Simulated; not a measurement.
# Charge state −2 of V_Ca in CaO (Fm-3m), part 2 of 2

How does the lattice of CaO (Fm-3m) respond to V_Ca at charge −2, and which states lie at the filling edge? The model is a cell of 54 host atoms with 1 Ca taken out.

Plane-wave PAW DFT, r2SCAN; relaxation and single points of a defect supercell at fixed charge in a uniform background.

So far: The starting structure; Relaxing the atoms, r2SCAN.

## (3) Single point on the relaxed structure

Level of this step: plane-wave PAW DFT, r2SCAN; single point of a charged defect supercell on the structure relaxed with r2SCAN; PAW set soft_1.

Defect states can disperse in a cell of this size, so the energy is taken again at a 2×2×2 shifted mesh, on the relaxed structure. This run also reports how far each state near the gap is spread.

The sampling is now a 2×2×2 shifted mesh.

The input, qm2.point/input.yaml:

```yaml
crystal:
  checkpoint: "../qm2.relax.run"
  host: checkpoint
total_charge: -2
basis:
  ecutwfc: 500
  xc_grid: 2
hamiltonian:
  xc: r2scan
  pseudopotentials: { kind: paw, paw: { folder: soft_1 } }
kpoints:
  mp_grid: { grid: [2, 2, 2], shift: [0.5, 0.5, 0.5] }
scf:
  occupations: { method: fermi_dirac, width: 0.01 }
  max_iter: 60
output:
  forces: true
  eigenvalues: true
  charged_corrections:
    epsilon: 3.85
    static_epsilon: 16.67
    defect_position: [0.666667, 0.666667, 0.333333]
  eigenstates: { localisation: true }
  populations: true
checkpoint:
  read: "../qm2.relax.run"
  write: "../qm2.point.run"
  compress: false
  write_wavefunctions: false
  write_every: 100000
```

Started as:

```
dft run input.yaml --threads 4 --pin off --max-ram 15073MiB --backend cpu --events-out ev --progress --plain --runs-dir out
```

Numbers of over 12 decimals in the logs are rounded to 6 here.

What it wrote:

```text
[...]
crystal.checkpoint: the structure is that of <dir>, a `relax` run, at its step 5: its result, under r2scan at a charge of -2 e; 53 atoms read, 0 with a starting moment; crystal.structure_sha256 for this input is
[...]
Crystal: 53 atoms, lattice volume = 711.349 Å³
Basis set: ecut = 500 eV, 18149 PW (Γ), exchange–correlation on 150×150×150 points (8 copies of the dense FFT grid, shifted against one another)
Bands: 265, of which v1, the nominal top of the filled ones, is band 212 counted from 1 (211 counted from 0)
Symmetry: 1 space group operations
[...]
k-points: 4 of 8 (time reversal used)
[...]
SCF iter   6: F=-62793.941566 eV  HF=-62793.941566 eV  |F-HF|=5.70e-9  |Δ(HF+E_count)|=   6.90e-8  Δρ=1.90e-6  dr2=1.89e-8  dr2_τ=3.65e-9  ethr=2.36e-11  ⟨swp⟩=21.0  Hψ=5543  notcnv=0
SCF 1 converged in 6 iterations: F = -62793.941566 eV  dr2 = 1.89e-8
[...]
SCF converged after 6 iterations
Free energy (F): -62793.941566 eV
[...]
Internal energy: -62793.941566 eV  (E = F + TS)
E sigma→0 (E₀):  -62793.941566 eV
Fermi energy:    9.847213 eV
[...]
--- Forces (eV/Å), atoms counted from 1 ---
  atom   1  Ca     0.00118565     0.00065077    -0.00037976
  atom   2  O     -0.00227513    -0.00285009    -0.00006648
  [... 6 atoms left out ...]
  atom   9  Ca    -0.00152903     0.00167888     0.00031034
  [... 18 atoms left out ...]
  atom  28  O      0.01069088     0.00895376     0.01950098
  [... 3 atoms left out ...]
  atom  32  O      0.00902566     0.01862410     0.00911040
  [... 1 atom left out ...]
  atom  34  O     -0.01780379    -0.01007395    -0.01113188
  [... 9 atoms left out ...]
  atom  44  O      0.01853430     0.00887838     0.00926945
  atom  45  Ca    -0.00897791    -0.00145815    -0.00935743
  atom  46  O     -0.00984970    -0.01794507    -0.01124158
  atom  47  Ca     0.00049878     0.00157461    -0.00153165
  [... 1 atom left out ...]
  atom  49  Ca    -0.00892150    -0.00976323    -0.00034507
  atom  50  O     -0.00969241    -0.01152176    -0.01771537
  [... 3 atoms left out ...]
  max |Σ_I F_I| component: 2.56e-2 eV/Å
--- Charged-cell corrections in eV (Makov–Payne, q = -2.000 e, ε = 3.850 of the electrons, 16.670 with the ions) ---
[...]
E_corr1          = +2.420284  (monopole, q²α_M/2εL)
  F Makov-Payne    = n/a  (the rows are of the electrons' constant alone; dft place-levels tells what screens the charge)
[...]
--- Band table (eV) ---
[...]
[... further k-points left out ...]
--- Löwdin populations: 53 sites ---
  site symbol       q [e]
     0     Ca      8.3350
     1      O      7.3784
  [... 6 atoms left out ...]
     8     Ca      8.3286
  [... 18 atoms left out ...]
    27      O      7.3835
  [... 3 atoms left out ...]
    31      O      7.3835
  [... 1 atom left out ...]
    33      O      7.3835
  [... 9 atoms left out ...]
    43      O      7.3835
    44     Ca      8.3285
    45      O      7.3835
    46     Ca      8.3287
  [... 1 atom left out ...]
    48     Ca      8.3285
    49      O      7.3835
  [... 3 atoms left out ...]
  spilling = 0.019042 (of n_electrons = 424.000000)
```

The job ended after 79 s (4 threads of Arm Neoverse V2, shared host; peak memory 4.4 GiB; 5.1 min of CPU time).

Under r2SCAN at a 2×2×2 shifted mesh the largest force component on this structure is 0.02 eV/Å.

States next to the filling edge at the first k-point, on the run's own zero (eigenstates.tsv). The participation number counts the atoms that a state is spread over, of 53; bands count from 0.

| spin | band | energy (eV) | occupation | participation | largest share on | share |
| --- | --- | --- | --- | --- | --- | --- |
| both | 206 | 7.271 | 2.00 | 19.2 | O28 | 0.07 |
| both | 207 | 7.372 | 2.00 | 12.9 | O50 | 0.15 |
| both | 208 | 7.372 | 2.00 | 12.9 | O46 | 0.16 |
| both | 209 | 7.393 | 2.00 | 17.9 | O32 | 0.08 |
| both | 210 | 7.612 | 2.00 | 11.0 | O28 | 0.14 |
| both | 211 | 7.612 | 2.00 | 11.0 | O32 | 0.18 |
| both | 212 | 12.272 | 0.00 | 42.7 | Ca5 | 0.04 |
| both | 213 | 12.318 | 0.00 | 43.5 | Ca5 | 0.03 |
| both | 214 | 12.318 | 0.00 | 43.5 | Ca5 | 0.03 |
| both | 215 | 12.856 | 0.00 | 41.9 | Ca7 | 0.04 |
| both | 216 | 12.864 | 0.00 | 42.5 | Ca1 | 0.04 |

Under r2SCAN at the first k-point of a 2×2×2 shifted mesh, the highest filled state is spread over 11 of 53 atoms, and the lowest empty one, 4.66 eV above it, is spread over 43 of 53 atoms.

Valence electrons by atom (Löwdin), nearest atoms first, with the excess over far atoms of the same element, which can also hold differences between inequivalent host sites (the log counts sites from 0):

| atom | distance from the centre (Å) | electrons | excess |
| --- | --- | --- | --- |
| O44 | 2.52 | 7.384 | 0.004 |
| O46 | 2.52 | 7.383 | 0.004 |
| O28 | 2.52 | 7.384 | 0.004 |
| O50 | 2.53 | 7.383 | 0.004 |
| O32 | 2.53 | 7.383 | 0.004 |
| O34 | 2.53 | 7.383 | 0.004 |
| Ca45 | 3.26 | 8.329 | -0.005 |
| Ca9 | 3.26 | 8.329 | -0.005 |

From the caveats of place-levels on the r2SCAN run of this state at a 2×2×2 shifted mesh, each cut to its opening words:

- charge −2: it parts from the run at its places by a charge that spreads by about 3.4 Å along one vector (1.4 Å or more is wide), by its potential at epsilon 3.85, taken [...]
- charge −2: its alignment with the host at atomic sites is doubtful: the cell is too small to show whether the defect's potential has decayed: take a larger one

## (4) Summary of results

```
charge                                                                 : −2
total moment                                                           : none, the run has no spin polarisation
energy gained in the first finished relaxation of this state as set up : 2.46 eV, from the randomly displaced start
largest displacement from the ideal sites                              : 0.16 Å
atoms nearest to the centre                                            : O 2.52, O 2.52, O 2.52, O 2.53, O 2.53, O 2.53 Å
highest filled state at the first k-point                              : spread over 11 of 53 atoms
lowest empty state at the first k-point                                : 4.66 eV above it, spread over 43 of 53 atoms
```

What this shows: At charge −2 the cell relaxes by 2.46 eV from its start (a figure that depends in part on that start) in its first finished relaxation; after the last one (r2SCAN) atoms stand up to 0.16 Å from the ideal sites; at the first k-point the highest filled state is spread over 11 of 53 atoms and the lowest empty one lies 4.66 eV above it. place-levels (r2SCAN) holds charge −2 at 0 μB, and puts (−1/−2) at 0.40 eV above the valence top, with a gap of 4.18 eV. The energy fell by 2.456 eV from the randomly displaced start; against the sites as typed, O44 ends farthest off, by 0.16 Å, once the mean shift is taken out. Against a neutral run at the same places, place-levels reads the difference in charge as wide (3.43 Å where it is widest against the cell, wide from 1.42 Å); the carrier so read can be that of either run. Limits: r2SCAN makes the gap too small and tends to spread out bound carriers.

[Logs are printed without paths, hosts, clocks, repeated set-up lines and the standing remarks that a program may print on its own settings, such as how far it seeks lower states.]

[Hosts, paths, dates, database ids (printed as entryN), source tags and the programs' standing remarks are cut or masked in the printed files.]

[A defect's name tells the site on which it was built; relaxed atoms can leave that site.]

[For some hosts the program warned that the k-mesh of the response run may be too coarse for force constants and the static dielectric constant; such warnings are not shown here.]
